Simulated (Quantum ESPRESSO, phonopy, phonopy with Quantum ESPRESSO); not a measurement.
# Grüneisen parameters and expansion of AlP (F-43m), part 2 of 2

Wanted: mode Grüneisen parameters of AlP and a free-energy fit over volumes.

Experimental results on record:
- heat capacity C_P per formula unit 42 J/mol/K and bulk modulus 86 GPa near room temperature (given in “High-Throughput Prediction of Finite-Temperature Properties using the Quasi-Harmonic Approximation”, 2016, arXiv:1603.06924)

Quantum ESPRESSO 7.5; DFT LDA, scalar-relativistic, plane waves, GBRV ultrasoft pseudopotentials.

So far. Step 16 (Phonons, V/V0 0.985): The time given is that of the 2 pw.x runs on displaced cells behind this step, not all of which are shown. Step 17 (Ground state at this cell, V/V0 1.03): The run ends at a pressure of -2.50 GPa.

The database entry behind the starting cell differs from later determinations by our own check (0.1 to 0.3 % short, probably kX units), so it need not match the best structure at ambient conditions.

## 18. Zone-centre response

ph.in reads:

```
phonons
 &inputph
    prefix='x',
    outdir='./tmp',
    fildyn='x.dyn',
    tr2_ph=1.0d-18,
    epsil=.true.,
 /
0.000000000 0.000000000 0.000000000
```

scf.in reads:

```
 &control
    calculation='scf',
    prefix='x',
    outdir='./tmp',
    pseudo_dir='./pseudo',
    tprnfor=.true.,
    tstress=.true.,
 /
 &system
    ibrav=0,
    nat=2,
    ntyp=2,
    ecutwfc=40.0,
    ecutrho=240.0,
    occupations='fixed',
    nbnd=6,
 /
 &electrons
    conv_thr=1.0d-12,
    mixing_beta=0.7,
    electron_maxstep=100,
 /
ATOMIC_SPECIES
 Al     26.9815  Al.upf
 P      30.9738  P.upf
CELL_PARAMETERS angstrom
     0.000000000    2.743123296    2.743123296
     2.743123296    0.000000000    2.743123296
     2.743123296    2.743123296    0.000000000
ATOMIC_POSITIONS crystal
 Al     0.000000000   0.000000000   0.000000000
 P      0.250000000   0.250000000   0.250000000
K_POINTS automatic
 8 8 8 0 0 0
```

On the command line:

```bash
OMP_NUM_THREADS=1 mpirun -n 8 ph.x -nk 8 -in ph.in > ph.out
```

Run time: 15 s. Hardware: 8 MPI ranks of Arm Neoverse V2, shared host; 2 min of CPU time.

ε∞:

```
8.69 0.00 0.00
0.00 8.69 0.00
0.00 0.00 8.69
```

The Born charges sum to zero within 0.052 e; the rest is removed before use. Acoustic frequencies in this log differ from zero by the error of the sum rule, which ph.x does not impose.

## 19. A displaced supercell

System of this step: AlP. The cell holds 54 atoms: 27 Al and 27 P. Its edges and angles: a = 11.638 Å, b = 11.638 Å, c = 11.638 Å, α = 60.0°, β = 60.0°, γ = 60.0°. It derives from AlP, repeated 3×3×3.

disp-00001.in reads:

```
 &control
    calculation='scf',
    prefix='x',
    outdir='./tmp',
    pseudo_dir='./pseudo',
    tprnfor=.true.,
    disk_io='none',
 /
 &system
    ibrav=0,
    nat=54,
    ntyp=2,
    ecutwfc=40.0,
    ecutrho=240.0,
    occupations='fixed',
    nbnd=110,
 /
 &electrons
    conv_thr=1.0d-11,
    mixing_beta=0.7,
    electron_maxstep=100,
 /
ATOMIC_SPECIES
 Al     26.9815  Al.upf
 P      30.9738  P.upf
CELL_PARAMETERS angstrom
     0.000000000    8.229369887    8.229369887
     8.229369887    0.000000000    8.229369887
     8.229369887    8.229369887    0.000000000
ATOMIC_POSITIONS crystal
 Al     0.001718496   0.000000000   0.000000000
 Al     0.333333333   0.000000000   0.000000000
 Al     0.666666667   0.000000000   0.000000000
 Al     0.000000000   0.333333333   0.000000000
 Al     0.333333333   0.333333333   0.000000000
 Al     0.666666667   0.333333333   0.000000000
 Al     0.000000000   0.666666667   0.000000000
 Al     0.333333333   0.666666667   0.000000000
[... 42 atom lines left out ...]
 P      0.750000000   0.416666667   0.750000000
 P      0.083333333   0.750000000   0.750000000
 P      0.416666667   0.750000000   0.750000000
 P      0.750000000   0.750000000   0.750000000
K_POINTS automatic
 2 2 2 0 0 0
```

On the command line:

```bash
OMP_NUM_THREADS=1 mpirun -n 4 pw.x -nk 4 -in disp-00001.in > disp-00001.out
```

Elapsed: 9.9 min, on 4 MPI ranks; 40 min of CPU time.

## 20. Phonons, V/V0 1.03

This step: DFT LDA, scalar-relativistic, plane waves, GBRV ultrasoft pseudopotentials (phonopy with Quantum ESPRESSO 4.10.0 / 7.5).

Elapsed: 10 min, on 8 threads.

No mode is imaginary beyond numerical noise along the path. The highest zone-centre mode (no LO–TO term) moved by -3.5 % for a volume change of +3.0 %.

The time given is that of the 2 pw.x runs on displaced cells behind this step, not all of which are shown.

## 21. Self-consistent run, V/V0 0.97

This step: DFT LDA, scalar-relativistic, plane waves, GBRV ultrasoft pseudopotentials (Quantum ESPRESSO 7.5).

System of this step: AlP. It takes space group F-43m (No. 216, cubic). The conventional cell has a = 5.378 Å, b = 5.378 Å, c = 5.378 Å, α = 90.00°, β = 90.00°, γ = 90.00°. Nearest to Al lie 4 P at 2.33 Å. P has 4 Al at 2.33 Å nearest. Farther neighbours are not listed.

Changes to scf.in since step 18:

```diff
@@ -26,5 +26,5 @@
 CELL_PARAMETERS angstrom
-     0.000000000    2.743123296    2.743123296
-     2.743123296    0.000000000    2.743123296
-     2.743123296    2.743123296    0.000000000
+     0.000000000    2.688789674    2.688789674
+     2.688789674    0.000000000    2.688789674
+     2.688789674    2.688789674    0.000000000
 ATOMIC_POSITIONS crystal
```

On the command line:

```bash
OMP_NUM_THREADS=1 mpirun -n 8 pw.x -nk 8 -in scf.in > scf.out
```

Elapsed: 1.7 s, on 8 MPI ranks; 13 s of CPU time.

The run ends at a pressure of 2.92 GPa.

## 22. Born charges and dielectric tensor

ph.in is that of step 18.

scf.in is that of step 21.

On the command line:

```bash
OMP_NUM_THREADS=1 mpirun -n 8 ph.x -nk 8 -in ph.in > ph.out
```

Wall time 13 s (8 MPI ranks).

ε∞:

```
8.59 0.00 0.00
0.00 8.59 0.00
0.00 0.00 8.59
```

The Born charges sum to zero within 0.053 e; the rest is removed before use. Acoustic frequencies in this log differ from zero by the error of the sum rule, which ph.x does not impose.

## 23. Forces on a displaced cell

System of this step: AlP. The cell holds 54 atoms: 27 Al and 27 P. Cell: a = 11.408 Å, b = 11.408 Å, c = 11.408 Å, α = 60.0°, β = 60.0°, γ = 60.0°. It derives from AlP, repeated 3×3×3.

Changes to disp-00001.in since step 19:

```diff
@@ -26,7 +26,7 @@
 CELL_PARAMETERS angstrom
-     0.000000000    8.229369887    8.229369887
-     8.229369887    0.000000000    8.229369887
-     8.229369887    8.229369887    0.000000000
+     0.000000000    8.066369021    8.066369021
+     8.066369021    0.000000000    8.066369021
+     8.066369021    8.066369021    0.000000000
 ATOMIC_POSITIONS crystal
- Al     0.001718496   0.000000000   0.000000000
+ Al     0.001753222   0.000000000   0.000000000
  Al     0.333333333   0.000000000   0.000000000
```

On the command line:

```bash
OMP_NUM_THREADS=1 mpirun -n 4 pw.x -nk 4 -in disp-00001.in > disp-00001.out
```

It took 10 min on 4 MPI ranks.

## 24. Lattice dynamics at this volume, V/V0 0.97

This step: DFT LDA, scalar-relativistic, plane waves, GBRV ultrasoft pseudopotentials (phonopy with Quantum ESPRESSO 4.10.0 / 7.5).

Wall time 10 min (8 threads).

Phonopy, LO-TO term from ph.x's tensors. Phonon branches along the path, in cm⁻¹:

| point | branch 1 | branch 2 | branch 3 | branch 4 | branch 5 | branch 6 |
| --- | --- | --- | --- | --- | --- | --- |
| Γ | 0 | 0 | 0 | 458 | 458 | 510 |
| halfway | 108 | 108 | 224 | 445 | 445 | 487 |
| X | 133 | 133 | 372 | 419 | 430 | 430 |
| halfway | 134 | 151 | 363 | 406 | 431 | 442 |
| U | 133 | 184 | 342 | 388 | 434 | 454 |
| jump to K | 133 | 184 | 342 | 388 | 434 | 454 |
| halfway | 88 | 140 | 231 | 450 | 453 | 464 |
| Γ | 0 | 0 | 0 | 458 | 458 | 510 |
| halfway | 76 | 76 | 218 | 452 | 452 | 481 |
| L | 100 | 100 | 342 | 419 | 444 | 444 |
| halfway | 125 | 169 | 326 | 398 | 441 | 454 |
| W | 168 | 168 | 340 | 380 | 444 | 446 |
| halfway | 150 | 150 | 356 | 397 | 438 | 441 |
| X | 133 | 133 | 372 | 419 | 430 | 430 |

No mode is imaginary beyond numerical noise along the path. The highest zone-centre mode (no LO–TO term) moved by +3.8 % for a volume change of -3.0 %.

The time given is that of the 2 pw.x runs on displaced cells behind this step, not all of which are shown.

## 25. Self-consistent run, V/V0 1.05

This step: DFT LDA, scalar-relativistic, plane waves, GBRV ultrasoft pseudopotentials (Quantum ESPRESSO 7.5).

System of this step: AlP. The structure is cubic, space group F-43m (No. 216). The conventional cell has a = 5.522 Å, b = 5.522 Å, c = 5.522 Å, α = 90.00°, β = 90.00°, γ = 90.00°. Al has 4 P at 2.39 Å nearest. P has 4 Al at 2.39 Å nearest. Farther neighbours are not listed.

Changes to scf.in since step 22:

```diff
@@ -26,5 +26,5 @@
 CELL_PARAMETERS angstrom
-     0.000000000    2.688789674    2.688789674
-     2.688789674    0.000000000    2.688789674
-     2.688789674    2.688789674    0.000000000
+     0.000000000    2.760764445    2.760764445
+     2.760764445    0.000000000    2.760764445
+     2.760764445    2.760764445    0.000000000
 ATOMIC_POSITIONS crystal
```

On the command line:

```bash
OMP_NUM_THREADS=1 mpirun -n 8 pw.x -nk 8 -in scf.in > scf.out
```

Run time: 1.7 s. Hardware: 8 MPI ranks.

The run ends at a pressure of -3.97 GPa.

## 26. Zone-centre response

ph.in is that of step 22.

scf.in is that of step 25.

On the command line:

```bash
OMP_NUM_THREADS=1 mpirun -n 8 ph.x -nk 8 -in ph.in > ph.out
```

Elapsed: 14 s, on 8 MPI ranks; 1.9 min of CPU time.

ε∞:

```
8.74 0.00 0.00
0.00 8.74 0.00
0.00 0.00 8.74
```

The Born charges sum to zero within 0.052 e; the rest is removed before use. Acoustic frequencies in this log differ from zero by the error of the sum rule, which ph.x does not impose.

## 27. Forces on a displaced cell

System of this step: AlP. The cell holds 54 atoms: 27 Al and 27 P. Cell: a = 11.713 Å, b = 11.713 Å, c = 11.713 Å, α = 60.0°, β = 60.0°, γ = 60.0°. It derives from AlP, repeated 3×3×3.

Changes to disp-00001.in since step 23:

```diff
@@ -26,7 +26,7 @@
 CELL_PARAMETERS angstrom
-     0.000000000    8.066369021    8.066369021
-     8.066369021    0.000000000    8.066369021
-     8.066369021    8.066369021    0.000000000
+     0.000000000    8.282293334    8.282293334
+     8.282293334    0.000000000    8.282293334
+     8.282293334    8.282293334    0.000000000
 ATOMIC_POSITIONS crystal
- Al     0.001753222   0.000000000   0.000000000
+ Al     0.001707514   0.000000000   0.000000000
  Al     0.333333333   0.000000000   0.000000000
```

On the command line:

```bash
OMP_NUM_THREADS=1 mpirun -n 4 pw.x -nk 4 -in disp-00001.in > disp-00001.out
```

It took 10 min on 4 MPI ranks; 41 min of CPU time.

## 28. Phonons, V/V0 1.05

This step: DFT LDA, scalar-relativistic, plane waves, GBRV ultrasoft pseudopotentials (phonopy with Quantum ESPRESSO 4.10.0 / 7.5).

Elapsed: 10 min, on 8 threads.

No mode is imaginary beyond numerical noise along the path. The highest zone-centre mode (no LO–TO term) moved by -5.8 % for a volume change of +5.0 %.

The time given is that of the 2 pw.x runs on displaced cells behind this step, not all of which are shown.

## 29. Mode Grüneisen parameters

This step: DFT LDA, scalar-relativistic, plane waves, GBRV ultrasoft pseudopotentials (phonopy 4.10.0).

Numbers from this step:

| Property | Result |
| --- | --- |
| share of modes with a negative Grüneisen parameter | 0.333 |

Mean Grüneisen, by row:

| T (K) | heat-capacity-weighted mean | root mean square |
| --- | --- | --- |
| 50 | -0.862 | 1.039 |
| 100 | -0.364 | 1.056 |
| 200 | 0.242 | 1.146 |
| 300 | 0.402 | 1.174 |
| 500 | 0.488 | 1.19 |
| 800 | 0.518 | 1.195 |

The mean mode Grueneisen parameter by wavenumber:

| wavenumber (cm⁻¹) | mean mode Grueneisen parameter |
| --- | --- |
| 8 | - |
| 25 | -0.982 |
| 41 | -1.01 |
| 58 | -0.588 |
| 74 | -0.857 |
| 90 | -1.03 |
| 107 | -1.05 |
| 123 | -1.05 |
| 140 | -1.02 |
| 156 | -0.645 |
| 173 | -0.478 |
| 189 | -0.277 |
| 205 | 0.799 |
| 222 | 0.917 |
| 238 | 0.913 |
| 255 | 0.922 |
| 271 | 0.88 |
| 288 | 0.877 |
| 304 | 0.892 |
| 320 | 0.913 |
| 337 | 1.04 |
| 353 | 1.12 |
| 370 | 1.21 |
| 386 | 1.28 |
| 403 | 1.37 |
| 419 | 1.49 |
| 436 | 1.39 |
| 452 | 1.07 |
| 468 | 1.04 |
| 485 | 1.03 |

Volume series, by row:

| V/V0 | V (Å³/atom) | pressure (GPa) | E - E0 (meV/atom) | gap (eV) | zero-point energy (meV/atom) | lowest on the path (cm⁻¹) | highest at Gamma without the LO-TO term (cm⁻¹) |
| --- | --- | --- | --- | --- | --- | --- | --- |
| 0.97 | 19.44 | 2.919 | 5.419 | 1.354 | 58.12 | 0 | 458.3 |
| 0.985 | 19.74 | 1.403 | 1.319 | 1.385 | 57.29 | 0 | 449.9 |
| 1 | 20.04 | -0.001 | 0 | 1.415 | 56.47 | 0 | 441.8 |
| 1.015 | 20.34 | -1.3 | 1.215 | 1.443 | 55.65 | 0 | 433.8 |
| 1.03 | 20.64 | -2.504 | 4.738 | 1.47 | 54.85 | 0 | 426.2 |
| 1.05 | 21.04 | -3.97 | 12.83 | 1.505 | 53.78 | 0 | 416.2 |

Optical frequency at Gamma without the LO-TO term, mode 4 against V/V0:

| V/V0 | optical frequency at Gamma without the LO-TO term, mode 4 (cm⁻¹) |
| --- | --- |
| 0.9700 | 458 |
| 0.9850 | 450 |
| 1.0000 | 442 |
| 1.0150 | 434 |
| 1.0300 | 426 |
| 1.0500 | 416 |

Grüneisen at points, by row:

| point | branch | frequency (cm⁻¹) | mode Grüneisen parameter |
| --- | --- | --- | --- |
| Γ | 4 | 441.8 | 1.21 |
| Γ | 6 | 494 | 1.03 |
| X | 1 | 140.7 | -1.58 |
| X | 3 | 360.2 | 1.09 |
| X | 4 | 407.6 | 0.94 |
| X | 5 | 408.4 | 1.72 |
| U | 1 | 139.3 | -1.42 |
| U | 2 | 188.5 | -0.63 |
| U | 3 | 330.8 | 1.14 |
| U | 4 | 374.3 | 1.19 |
| U | 5 | 412.8 | 1.64 |
| U | 6 | 433.6 | 1.5 |
| K | 1 | 139.3 | -1.42 |
| K | 2 | 188.5 | -0.63 |
| K | 3 | 330.8 | 1.14 |
| K | 4 | 374.3 | 1.19 |
| K | 5 | 412.8 | 1.64 |
| K | 6 | 433.6 | 1.5 |
| L | 1 | 106 | -1.56 |
| L | 3 | 337.7 | 0.45 |
| L | 4 | 400.5 | 1.51 |
| L | 5 | 425.5 | 1.45 |
| W | 1 | 171.9 | -0.59 |
| W | 2 | 173.7 | -0.91 |
| W | 3 | 327.7 | 1.2 |
| W | 4 | 368 | 1.06 |
| W | 5 | 422.7 | 1.6 |
| W | 6 | 424.7 | 1.61 |

## 30. Quasi-harmonic fit by phonopy

This step gave:

| Item | Value |
| --- | --- |
| volume expansion coefficient at 300 K | 8.06 1e-6/K |
| isothermal bulk modulus at 300 K | 86.85 GPa |
| C_P at 300 K | 20.59 J/mol-atom/K |
| Grüneisen parameter at 300 K | 0.413 |

The energy (each curve on its own zero) by volume; values in meV/atom:

| volume (Å³/atom) | static | F at 0 K | F at 300 K | F at 900 K |
| --- | --- | --- | --- | --- |
| 19.439 | 5.42 | 7.52 | 7.67 | 10.3 |
| 19.739 | 1.32 | 2.58 | 2.75 | 4.52 |
| 20.040 | 0 | 0.44 | 0.55 | 1.3 |
| 20.341 | 1.22 | 0.83 | 0.85 | 0.48 |
| 20.641 | 4.74 | 3.56 | 3.46 | 1.94 |
| 21.042 | 12.8 | 10.6 | 10.2 | 6.95 |

Phonopy-qha, vinet fit of F(V) at each temperature; no electronic free energy. Qha vinet, by row:

| T (K) | fitted volume (Å³/atom) | alpha_V (1e-6/K) | B_T (GPa) | C_P (J/mol-atom/K) | Grueneisen |
| --- | --- | --- | --- | --- | --- |
| 100 | 20.14 | -2.55 | 88.44 | 8.45 | -0.3219 |
| 150 | 20.14 | 0.71 | 88.15 | 13.26 | 0.05681 |
| 200 | 20.14 | 3.98 | 87.75 | 16.76 | 0.2525 |
| 250 | 20.14 | 6.38 | 87.31 | 19.07 | 0.3546 |
| 300 | 20.15 | 8.06 | 86.85 | 20.59 | 0.413 |
| 350 | 20.16 | 9.26 | 86.36 | 21.63 | 0.4495 |
| 400 | 20.17 | 10.14 | 85.87 | 22.35 | 0.4741 |
| 450 | 20.18 | 10.81 | 85.37 | 22.88 | 0.4915 |
| 500 | 20.19 | 11.34 | 84.86 | 23.27 | 0.5046 |
| 550 | 20.2 | 11.78 | 84.35 | 23.57 | 0.5148 |
| 600 | 20.22 | 12.15 | 83.84 | 23.81 | 0.5231 |
| 650 | 20.23 | 12.47 | 83.32 | 23.99 | 0.53 |
| 700 | 20.24 | 12.76 | 82.8 | 24.15 | 0.5359 |
| 750 | 20.25 | 13.02 | 82.28 | 24.28 | 0.5411 |
| 800 | 20.27 | 13.26 | 81.76 | 24.38 | 0.5458 |
| 850 | 20.28 | 13.48 | 81.23 | 24.48 | 0.5501 |

Volume expansion coefficient, phonopy-qha, Vinet against temperature:

temperature (K), volume expansion coefficient, phonopy-qha, Vinet (1e-6/K) and a bar from the least value:
```
       75       -3.1 
      125       -1.1 ####
      150        0.7 #######
      200        4.0 #############
      225        5.3 ###############
      275        7.3 ###################
      300        8.1 ####################
      350        9.3 ######################
      375        9.7 #######################
      425       10.5 ########################
      450       10.8 #########################
      500       11.3 ##########################
      525       11.6 ##########################
      575       12.0 ###########################
      600       12.2 ###########################
      650       12.5 ############################
      675       12.6 ############################
      725       12.9 #############################
      750       13.0 #############################
      800       13.3 #############################
      825       13.4 ##############################
      875       13.6 ##############################
```

The fit gives a volume expansion of 8.06 × 10⁻⁶/K at 300 K.

## 31. Results

| Item | Value |
| --- | --- |
| volume expansion coefficient at 300 K | 8.06 1e-6/K |
| isothermal bulk modulus at 300 K | 86.85 GPa |
| C_P at 300 K | 20.59 J/mol-atom/K |
| Grüneisen parameter at 300 K | 0.413 |
| mean mode Grüneisen parameter at 300 K | 0.402 |

What this shows: Near room temperature AlP expands by 8.06 × 10⁻⁶/K in volume by LDA, with C_P = 20.6 J/(mol K) per mole of atoms and B_T = 86.8 GPa. At low temperature the volume shrinks on warming, because modes with negative Grüneisen parameters outweigh the rest; the coefficient turns positive near 140 K. C_P at room temperature is 83 % of the classical 3R an atom, so the stiffest modes are still partly frozen out. A measured bulk modulus near room temperature is 86 GPa (arXiv:1603.06924); the calculated 86.8 GPa differs by +1 %. The table does not say whether its value is isothermal or adiabatic. A measured heat capacity per formula unit near room temperature is 42 J/mol/K (arXiv:1603.06924); the calculated 41.2 J/mol/K differs by -2 %. The heat-capacity-weighted Grüneisen parameter goes from -0.862 at 50 K to 0.518 at 800 K; 33 % of the modes stiffen on expansion. Weighting γ by the density of states and each mode's heat capacity at 300 K, the lowest third of the frequency range (cuts at 170 and 330 cm⁻¹) pulls the cell inward, while the rest pushes it outward. Among the labelled points γ is largest for branch 5 at X (408 cm⁻¹, 1.7) and most negative for branch 1 at X (141 cm⁻¹, -1.6).

[Logs are printed without paths, hosts, clocks, repeated set-up lines and the standing remarks that a program may print on its own settings, such as how far it seeks lower states.]

[Hosts, paths, dates, database ids (printed as entryN), source tags and the programs' standing remarks are cut or masked in the printed files.]

[A step with changed settings may run another functional than the one named; its input shows which.]

[Pressures of single members of a volume series are the stress at the run's cutoff; with an incomplete basis they can lie off −dE/dV of the same runs, and they are not shown converged.]
